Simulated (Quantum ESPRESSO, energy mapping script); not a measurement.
**Spin model of CrPdO2 from collinear orders**

How strongly do the moments of CrPdO2 couple under PBE+U (3.5 eV), QE, GBRV? The plan is to run several orders and fit a Heisenberg model.

Calculated with Quantum ESPRESSO 7.5; PBE with U = 3.5 eV on Cr d, ortho-atomic projectors; plane waves, U on orthogonalised atomic orbitals unless named otherwise, collinear spin, no spin–orbit coupling.

### 1. The structure

It takes space group R-3m (No. 166, trigonal). Conventional cell: a = 2.944 Å, b = 2.944 Å, c = 18.058 Å, α = 90.00°, β = 90.00°, γ = 120.00°. Cr has 6 O at 1.97 Å nearest. Nearest to Pd lie 2 O at 2.01 Å. Nearest to O lie 3 Cr at 1.97 Å and 1 Pd at 2.01 Å. Farther neighbours and most contacts between anions are not listed.

The cell comes from a database of computed structures, and need not be the one that the compound takes in experiment.

The U corrects the self-interaction that lets semilocal functionals spread d and f electrons too far. Its value here is typed, not computed. These runs use Quantum ESPRESSO.

### 2. A first run with parallel moments

One run in the crystal's own cell, under PBE with U = 2.8 eV on Cr d, ortho-atomic projectors, Quantum ESPRESSO with GBRV potentials, shows which elements keep a moment. Transition or f elements with 0.3 μB or more enter the spin model; moments induced on other atoms do not.

Contents of pw.in:

```
&control
  calculation = 'scf'
  prefix = 'pw'
  outdir = './tmp/'
  pseudo_dir = './pseudo/'
  verbosity = 'low'
/
&system
  ibrav = 0
  nat = 4
  ntyp = 3
  ecutwfc = 45
  ecutrho = 360
  nbnd = 34
  occupations = 'smearing'
  smearing = 'fd'
  degauss = 0.00367493
  nspin = 2
  starting_magnetization(1) = 0.2143
/
&electrons
  conv_thr = 1.0e-08
  electron_maxstep = 120
  mixing_beta = 0.3
  mixing_mode = 'plain'
/
ATOMIC_SPECIES
  Cr 51.9961 Cr.upf
  Pd 106.4200 Pd.upf
  O 15.9990 O.upf
CELL_PARAMETERS angstrom
  1.47205629 0.84989209 6.01939764
  -1.47205629 0.84989209 6.01939764
  0.00000000 -1.69978419 6.01939764
ATOMIC_POSITIONS crystal
  Cr 0.50000000 0.50000000 0.50000000
  Pd 0.00000000 0.00000000 0.00000000
  O 0.88867409 0.88867409 0.88867409
  O 0.11132591 0.11132591 0.11132591
K_POINTS automatic
  8 8 8 0 0 0
HUBBARD {ortho-atomic}
U Cr-3d 2.8
```

The run is started by

```
> OMP_NUM_THREADS=1 mpirun -n 4 pw.x -nk 4 -in pw.in > pw.out
```

Log:

```text
Program PWSCF v.7.5 starts
[...]
unit-cell volume          =     304.9222 (a.u.)^3
     number of atoms/cell      =            4
[...]
number of electrons       =        42.00
     number of Kohn-Sham states=           34
     kinetic-energy cutoff     =      45.0000  Ry
     charge density cutoff     =     360.0000  Ry
     scf convergence threshold =      1.0E-08
[...]
Exchange-correlation= SLA  PW   PBE  PBE
[...]
Hubbard projectors: ortho-atomic
     Hubbard parameters of DFT+U (Dudarev formulation) in eV:
[...]
atomic species   magnetization
[...]
12 Sym. Ops., with inversion, found
[...]
number of k points=    65  Fermi-Dirac smearing, width (Ry)=  0.0037
[...]
Number of occupied Hubbard levels =    3.4000
     Atomic wfc used for Hubbard projectors are orthogonalized
[...]
iteration #  1     ecut=    45.00 Ry     beta= 0.30
[...]
Number of occupied Hubbard levels =    7.7741
[...]
total energy              =    -424.29667037 Ry
     estimated scf accuracy    <      33.80536057 Ry
     total magnetization       =     2.23 Bohr mag/cell
     absolute magnetization    =     2.36 Bohr mag/cell
     iteration #  2     ecut=    45.00 Ry     beta= 0.30
[...]
total energy              =    -436.19253162 Ry
     estimated scf accuracy    <      67.58015897 Ry
     total magnetization       =     0.34 Bohr mag/cell
     absolute magnetization    =     0.38 Bohr mag/cell
     iteration #  3     ecut=    45.00 Ry     beta= 0.30
[...]
total energy              =    -439.37021422 Ry
     estimated scf accuracy    <      15.15085097 Ry
     total magnetization       =     0.00 Bohr mag/cell
     absolute magnetization    =     0.34 Bohr mag/cell
[...]
total energy              =    -438.79052476 Ry
[...]
iteration # 23     ecut=    45.00 Ry     beta= 0.30
[...]
total energy              =    -438.79052480 Ry
     estimated scf accuracy    <       0.00000002 Ry
     total magnetization       =     2.90 Bohr mag/cell
     absolute magnetization    =     3.15 Bohr mag/cell
     iteration # 24     ecut=    45.00 Ry     beta= 0.30
[...]
Magnetic moment per site  (integrated on atomic sphere of radius R)
     atom   1 (R=0.130)  charge= 10.8917  magn=  2.4525
     atom   2 (R=0.133)  charge= 11.9998  magn= -0.0306
     atom   3 (R=0.130)  charge=  5.4973  magn= -0.0248
     atom   4 (R=0.130)  charge=  5.4973  magn= -0.0248
     End of self-consistent calculation
     =================== HUBBARD OCCUPATIONS ===================
     ------------------------ ATOM    1 ------------------------
     Tr[ns(  1)] (up, down, total) =   3.58401  0.59193  4.17594
     Atomic magnetic moment for atom   1 =   2.99208
     SPIN  1
     eigenvalues:
       0.319  0.319  0.982  0.982  0.983
     eigenvectors (columns):
       0.000 -0.000  0.000 -0.000  1.000
      -0.645 -0.475  0.006 -0.599 -0.000
[...]
occupation matrix ns (before diag.):
[...]
SPIN  2
     eigenvalues:
[...]
eigenvectors (columns):
[...]
occupation matrix ns (before diag.):
[...]
0.000 -0.000  0.071  0.120 -0.000
       0.000  0.071 -0.000 -0.000  0.120
     Number of occupied Hubbard levels =    4.1759
     Number of k-points >= 100: set verbosity='high' to print the bands.
     the Fermi energy is    13.0663 ev
!    total energy              =    -438.79052480 Ry
     estimated scf accuracy    <          3.2E-09 Ry
     smearing contrib. (-TS)   =      -0.00082521 Ry
     internal energy E=F+TS    =    -438.78969959 Ry
     The total energy is F=E-TS. E is the sum of the following terms:
     one-electron contribution =    -159.59698153 Ry
     hartree contribution      =     106.10196714 Ry
     xc contribution           =     -68.58383630 Ry
     ewald contribution        =    -316.81187686 Ry
     Hubbard energy            =       0.10102796 Ry
     total magnetization       =     2.90 Bohr mag/cell
     absolute magnetization    =     3.15 Bohr mag/cell
     convergence has been achieved in  24 iterations
=------------------------------------------------------------------------------=
   JOB DONE.
=------------------------------------------------------------------------------=
```

Elapsed: 5 min, on 4 MPI ranks of Arm Neoverse V1, shared host; peak memory 0.74 GiB; 20 min of CPU time.

Spin moment in the sphere by atom:

```tsv
atom	spin moment in the sphere (μB)
Cr1	2.45
Pd2	-0.03
O3	-0.02
O4	-0.02
```

The run ends ferromagnetic; Cr carries the moments.

### 3. Run 1 (parallel; cell A, 8 atoms)

The parallel order is the zero of energy for this cell and mesh.

The potential files are GBRV's for PBE; pw.x takes the functional from them.

Contents of pw.in:

```
&control
  calculation = 'scf'
  prefix = 'pw'
  outdir = './tmp/'
  pseudo_dir = './pseudo/'
  verbosity = 'low'
/
&system
  ibrav = 0
  nat = 8
  ntyp = 3
  ecutwfc = 45
  ecutrho = 360
  nbnd = 64
  occupations = 'smearing'
  smearing = 'fd'
  degauss = 0.00367493
  nspin = 2
  starting_magnetization(1) = 0.2143
/
&electrons
  conv_thr = 2.0e-08
  electron_maxstep = 120
  mixing_beta = 0.3
  mixing_mode = 'plain'
/
ATOMIC_SPECIES
  Cr 51.9961 Cr.upf
  Pd 106.4200 Pd.upf
  O 15.9990 O.upf
CELL_PARAMETERS angstrom
  -1.47205629 2.54967629 0.00000000
  -4.41616887 -2.54967629 0.00000000
  1.47205629 0.84989209 6.01939764
ATOMIC_POSITIONS crystal
  Cr 0.50000000 0.00000000 0.50000000
  Cr 0.00000000 0.50000000 0.50000000
  Pd 0.50000000 0.50000000 0.00000000
  Pd 0.00000000 0.00000000 0.00000000
  O 0.50000000 0.38867409 0.66602227
  O 0.00000000 0.88867409 0.66602227
  O 0.50000000 0.61132591 0.33397773
  O 0.00000000 0.11132591 0.33397773
K_POINTS automatic
  10 6 5 0 0 0
HUBBARD {ortho-atomic}
U Cr-3d 3.5
```

Log:

```text
[banner, memory and clock lines left out]
Program PWSCF v.7.5 starts
[...]
unit-cell volume          =     609.8445 (a.u.)^3
     number of atoms/cell      =            8
[...]
number of electrons       =        84.00
     number of Kohn-Sham states=           64
     kinetic-energy cutoff     =      45.0000  Ry
     charge density cutoff     =     360.0000  Ry
     scf convergence threshold =      2.0E-08
[...]
Exchange-correlation= SLA  PW   PBE  PBE
[...]
Hubbard projectors: ortho-atomic
     Hubbard parameters of DFT+U (Dudarev formulation) in eV:
[...]
atomic species   magnetization
[...]
4 Sym. Ops., with inversion, found
[...]
number of k points=    96  Fermi-Dirac smearing, width (Ry)=  0.0037
[...]
Number of occupied Hubbard levels =    6.8000
     Atomic wfc used for Hubbard projectors are orthogonalized
[...]
iteration #  1     ecut=    45.00 Ry     beta= 0.30
[...]
Number of occupied Hubbard levels =   14.9668
[...]
total energy              =    -851.26984579 Ry
     estimated scf accuracy    <      61.90792242 Ry
     total magnetization       =     5.00 Bohr mag/cell
     absolute magnetization    =     5.26 Bohr mag/cell
     iteration #  2     ecut=    45.00 Ry     beta= 0.30
[...]
total energy              =    -872.69692922 Ry
     estimated scf accuracy    <     121.23935813 Ry
     total magnetization       =     0.48 Bohr mag/cell
     absolute magnetization    =     0.58 Bohr mag/cell
     iteration #  3     ecut=    45.00 Ry     beta= 0.30
[...]
total energy              =    -878.05771299 Ry
     estimated scf accuracy    <      27.84252119 Ry
     total magnetization       =     0.07 Bohr mag/cell
     absolute magnetization    =     1.03 Bohr mag/cell
     iteration #  4     ecut=    45.00 Ry     beta= 0.30
[...]
total energy              =    -876.61308119 Ry
     estimated scf accuracy    <      12.29291226 Ry
     total magnetization       =     2.02 Bohr mag/cell
     absolute magnetization    =     2.95 Bohr mag/cell
     iteration #  5     ecut=    45.00 Ry     beta= 0.30
[...]
total energy              =    -877.26220669 Ry
     estimated scf accuracy    <       0.83579504 Ry
     total magnetization       =     4.78 Bohr mag/cell
     absolute magnetization    =     5.80 Bohr mag/cell
     iteration #  6     ecut=    45.00 Ry     beta= 0.30
[...]
total energy              =    -877.44524363 Ry
     estimated scf accuracy    <       0.21731855 Ry
     total magnetization       =     5.84 Bohr mag/cell
     absolute magnetization    =     6.44 Bohr mag/cell
     iteration #  7     ecut=    45.00 Ry     beta= 0.30
[...]
total energy              =    -877.56106970 Ry
     estimated scf accuracy    <       0.21376808 Ry
     total magnetization       =     5.72 Bohr mag/cell
     absolute magnetization    =     6.31 Bohr mag/cell
     iteration #  8     ecut=    45.00 Ry     beta= 0.30
[...]
total energy              =    -877.54858502 Ry
     estimated scf accuracy    <       0.58530132 Ry
     total magnetization       =     5.51 Bohr mag/cell
     absolute magnetization    =     6.06 Bohr mag/cell
     iteration #  9     ecut=    45.00 Ry     beta= 0.30
[...]
total energy              =    -877.53155895 Ry
     estimated scf accuracy    <       0.19443075 Ry
     total magnetization       =     5.82 Bohr mag/cell
     absolute magnetization    =     6.27 Bohr mag/cell
     iteration # 10     ecut=    45.00 Ry     beta= 0.30
[...]
total energy              =    -877.52841659 Ry
     estimated scf accuracy    <       0.04778528 Ry
     total magnetization       =     5.91 Bohr mag/cell
     absolute magnetization    =     6.35 Bohr mag/cell
[...]
total energy              =    -877.53370521 Ry
[...]
iteration # 16     ecut=    45.00 Ry     beta= 0.30
[...]
total energy              =    -877.53373342 Ry
     estimated scf accuracy    <       0.00000516 Ry
     total magnetization       =     5.89 Bohr mag/cell
     absolute magnetization    =     6.33 Bohr mag/cell
     iteration # 17     ecut=    45.00 Ry     beta= 0.30
[...]
total energy              =    -877.53373665 Ry
     estimated scf accuracy    <       0.00000171 Ry
     total magnetization       =     5.89 Bohr mag/cell
     absolute magnetization    =     6.33 Bohr mag/cell
     iteration # 18     ecut=    45.00 Ry     beta= 0.30
[...]
total energy              =    -877.53373732 Ry
     estimated scf accuracy    <       0.00000159 Ry
     total magnetization       =     5.89 Bohr mag/cell
     absolute magnetization    =     6.33 Bohr mag/cell
     iteration # 19     ecut=    45.00 Ry     beta= 0.30
[...]
total energy              =    -877.53373763 Ry
     estimated scf accuracy    <       0.00000005 Ry
     total magnetization       =     5.89 Bohr mag/cell
     absolute magnetization    =     6.32 Bohr mag/cell
     iteration # 20     ecut=    45.00 Ry     beta= 0.30
[...]
Magnetic moment per site  (integrated on atomic sphere of radius R)
     atom   1 (R=0.276)  charge= 10.8858  magn=  2.4723
     atom   2 (R=0.276)  charge= 10.8858  magn=  2.4723
     atom   3 (R=0.282)  charge= 11.9978  magn= -0.0154
     atom   4 (R=0.282)  charge= 11.9978  magn= -0.0154
     atom   5 (R=0.276)  charge=  5.5014  magn= -0.0286
     atom   6 (R=0.276)  charge=  5.5014  magn= -0.0286
     atom   7 (R=0.276)  charge=  5.5014  magn= -0.0286
     atom   8 (R=0.276)  charge=  5.5014  magn= -0.0286
     End of self-consistent calculation
     =================== HUBBARD OCCUPATIONS ===================
     ------------------------ ATOM    1 ------------------------
     Tr[ns(  1)] (up, down, total) =   3.58600  0.57158  4.15758
     Atomic magnetic moment for atom   1 =   3.01441
     SPIN  1
     eigenvalues:
       0.315  0.315  0.985  0.985  0.986
     eigenvectors (columns):
       0.000 -0.000 -0.000 -0.008  1.000
      -0.693 -0.400 -0.300 -0.520 -0.004
      -0.400  0.693  0.520 -0.300 -0.002
      -0.300  0.520 -0.693  0.400  0.003
      -0.520 -0.300  0.400  0.693  0.006
     occupation matrix ns (before diag.):
       0.986  0.000  0.000  0.000  0.000
       0.000  0.556 -0.000 -0.000 -0.322
       0.000 -0.000  0.556 -0.322 -0.000
       0.000 -0.000 -0.322  0.744  0.000
[...]
SPIN  2
     eigenvalues:
[...]
eigenvectors (columns):
[...]
occupation matrix ns (before diag.):
[...]
------------------------ ATOM    2 ------------------------
     Tr[ns(  2)] (up, down, total) =   3.58600  0.57159  4.15759
     Atomic magnetic moment for atom   2 =   3.01441
     SPIN  1
     eigenvalues:
[...]
eigenvectors (columns):
[...]
occupation matrix ns (before diag.):
[...]
SPIN  2
     eigenvalues:
[...]
eigenvectors (columns):
[...]
occupation matrix ns (before diag.):
       0.045  0.000  0.000 -0.000 -0.000
       0.000  0.147 -0.000 -0.000  0.070
       0.000 -0.000  0.147  0.070 -0.000
      -0.000 -0.000  0.070  0.116 -0.000
      -0.000  0.070 -0.000 -0.000  0.116
     Number of occupied Hubbard levels =    8.3152
     Number of k-points >= 100: set verbosity='high' to print the bands.
     the Fermi energy is    13.2297 ev
!    total energy              =    -877.53373768 Ry
     estimated scf accuracy    <       0.00000001 Ry
     smearing contrib. (-TS)   =      -0.00096417 Ry
     internal energy E=F+TS    =    -877.53277351 Ry
     The total energy is F=E-TS. E is the sum of the following terms:
     one-electron contribution =    -319.10926632 Ry
     hartree contribution      =     212.12893898 Ry
     xc contribution           =    -137.17422876 Ry
     ewald contribution        =    -633.62375290 Ry
     Hubbard energy            =       0.24553549 Ry
     total magnetization       =     5.89 Bohr mag/cell
     absolute magnetization    =     6.32 Bohr mag/cell
     convergence has been achieved in  20 iterations
```

The job ended after 6.9 min (4 MPI ranks; peak memory 1.4 GiB).

Spin moment in the sphere by atom:

```tsv
atom	spin moment in the sphere (μB)
Cr1	2.47
Cr2	2.47
Pd3	-0.02
Pd4	-0.02
O5	-0.03
O6	-0.03
O7	-0.03
O8	-0.03
```

The run ends ferromagnetic.

### 4. Compensated +− start in cell A (8 atoms)

This order reverses 4 of the 6 neighbours at 2.94 Å and 4 of the 6 neighbours at 5.10 Å, counted for an average magnetic atom.

Changes to pw.in since step 3:

```diff
@@ -10,6 +10,6 @@
   nat = 8
-  ntyp = 3
+  ntyp = 4
   ecutwfc = 45
   ecutrho = 360
-  nbnd = 64
+  nbnd = 61
   occupations = 'smearing'
@@ -19,2 +19,3 @@
   starting_magnetization(1) = 0.2143
+  starting_magnetization(2) = -0.2143
 /
@@ -27,3 +28,4 @@
 ATOMIC_SPECIES
-  Cr 51.9961 Cr.upf
+  Cr1 51.9961 Cr.upf
+  Cr2 51.9961 Cr.upf
   Pd 106.4200 Pd.upf
@@ -35,4 +37,4 @@
 ATOMIC_POSITIONS crystal
-  Cr 0.50000000 0.00000000 0.50000000
-  Cr 0.00000000 0.50000000 0.50000000
+  Cr1 0.50000000 0.00000000 0.50000000
+  Cr2 0.00000000 0.50000000 0.50000000
   Pd 0.50000000 0.50000000 0.00000000
@@ -46,2 +48,3 @@
 HUBBARD {ortho-atomic}
-U Cr-3d 3.5
+U Cr1-3d 3.5
+U Cr2-3d 3.5
```

Log:

```text
[banner, memory and clock lines left out]
Program PWSCF v.7.5 starts
[...]
unit-cell volume          =     609.8445 (a.u.)^3
     number of atoms/cell      =            8
[...]
number of electrons       =        84.00
     number of Kohn-Sham states=           61
     kinetic-energy cutoff     =      45.0000  Ry
     charge density cutoff     =     360.0000  Ry
     scf convergence threshold =      2.0E-08
[...]
Exchange-correlation= SLA  PW   PBE  PBE
[...]
Hubbard projectors: ortho-atomic
     Hubbard parameters of DFT+U (Dudarev formulation) in eV:
[...]
atomic species   magnetization
[...]
4 Sym. Ops., with inversion, found
[...]
number of k points=    96  Fermi-Dirac smearing, width (Ry)=  0.0037
[...]
Number of occupied Hubbard levels =    6.8000
     Atomic wfc used for Hubbard projectors are orthogonalized
[...]
iteration #  1     ecut=    45.00 Ry     beta= 0.30
[...]
Number of occupied Hubbard levels =   15.2706
[...]
total energy              =    -849.86330517 Ry
     estimated scf accuracy    <      64.88176160 Ry
     total magnetization       =     0.00 Bohr mag/cell
     absolute magnetization    =     4.87 Bohr mag/cell
     iteration #  2     ecut=    45.00 Ry     beta= 0.30
[...]
total energy              =    -872.46328018 Ry
     estimated scf accuracy    <     128.26816307 Ry
     total magnetization       =    -0.00 Bohr mag/cell
     absolute magnetization    =     0.44 Bohr mag/cell
     iteration #  3     ecut=    45.00 Ry     beta= 0.30
[...]
total energy              =    -878.32974971 Ry
     estimated scf accuracy    <      29.36762928 Ry
     total magnetization       =    -0.00 Bohr mag/cell
     absolute magnetization    =     0.68 Bohr mag/cell
[...]
total energy              =    -877.53487199 Ry
[...]
iteration # 19     ecut=    45.00 Ry     beta= 0.30
[...]
total energy              =    -877.53487205 Ry
     estimated scf accuracy    <       0.00000002 Ry
     total magnetization       =     0.00 Bohr mag/cell
     absolute magnetization    =     6.29 Bohr mag/cell
     iteration # 20     ecut=    45.00 Ry     beta= 0.30
[...]
Magnetic moment per site  (integrated on atomic sphere of radius R)
     atom   1 (R=0.276)  charge= 10.8816  magn=  2.4436
     atom   2 (R=0.276)  charge= 10.8816  magn= -2.4436
     atom   3 (R=0.282)  charge= 11.9980  magn= -0.0073
[...]
atom   7 (R=0.276)  charge=  5.5017  magn=  0.0070
     atom   8 (R=0.276)  charge=  5.5017  magn= -0.0070
     End of self-consistent calculation
     =================== HUBBARD OCCUPATIONS ===================
     ------------------------ ATOM    1 ------------------------
     Tr[ns(  1)] (up, down, total) =   3.57025  0.58597  4.15623
     Atomic magnetic moment for atom   1 =   2.98428
     SPIN  1
     eigenvalues:
       0.304  0.315  0.983  0.983  0.985
     eigenvectors (columns):
      -0.000 -0.009  0.000  0.989  0.148
      -0.395  0.690 -0.306  0.084 -0.517
[...]
occupation matrix ns (before diag.):
[...]
SPIN  2
     eigenvalues:
[...]
eigenvectors (columns):
[...]
occupation matrix ns (before diag.):
[...]
------------------------ ATOM    2 ------------------------
     Tr[ns(  2)] (up, down, total) =   0.58597  3.57026  4.15623
     Atomic magnetic moment for atom   2 =  -2.98429
     SPIN  1
     eigenvalues:
[...]
eigenvectors (columns):
[...]
occupation matrix ns (before diag.):
[...]
SPIN  2
     eigenvalues:
[...]
eigenvectors (columns):
[...]
occupation matrix ns (before diag.):
[...]
0.002  0.003 -0.327  0.731  0.005
       0.003 -0.324  0.003  0.005  0.737
     Number of occupied Hubbard levels =    8.3125
     Number of k-points >= 100: set verbosity='high' to print the bands.
     the Fermi energy is    13.2426 ev
!    total energy              =    -877.53487209 Ry
     estimated scf accuracy    <          5.3E-09 Ry
     smearing contrib. (-TS)   =      -0.00093834 Ry
     internal energy E=F+TS    =    -877.53393375 Ry
     The total energy is F=E-TS. E is the sum of the following terms:
     one-electron contribution =    -319.04559959 Ry
     hartree contribution      =     212.04766897 Ry
     xc contribution           =    -137.16029707 Ry
     ewald contribution        =    -633.62375290 Ry
     Hubbard energy            =       0.24804683 Ry
     total magnetization       =    -0.00 Bohr mag/cell
     absolute magnetization    =     6.29 Bohr mag/cell
     convergence has been achieved in  20 iterations
```

It took 6.5 min on 4 MPI ranks; peak memory 1.4 GiB.

Spin moment in the sphere by atom:

```tsv
atom	spin moment in the sphere (μB)
Cr1	2.44
Cr2	-2.44
Pd3	-0.01
Pd4	0.01
O5	0.01
O6	-0.01
O7	0.01
O8	-0.01
```

The run ends antiferromagnetic, 7.81 meV a magnetic atom below the parallel order of its cell (energies taken at zero occupation width, not the printed F).

(Continued in part 2 of 2.)

[Logs and program files are shortened in this print: banners, set-up blocks, solver, clock and traceback lines can be left out without a mark of their own.]

[Logs are printed without paths, hosts, clocks, repeated set-up lines and the standing remarks that a program may print on its own settings, such as how far it seeks lower states.]

[Hosts, paths, dates, database ids (printed as entryN), source tags and the programs' standing remarks are cut or masked in the printed files.]

[Where a cell is said to come from a database of computed structures, the database is the Materials Project.]
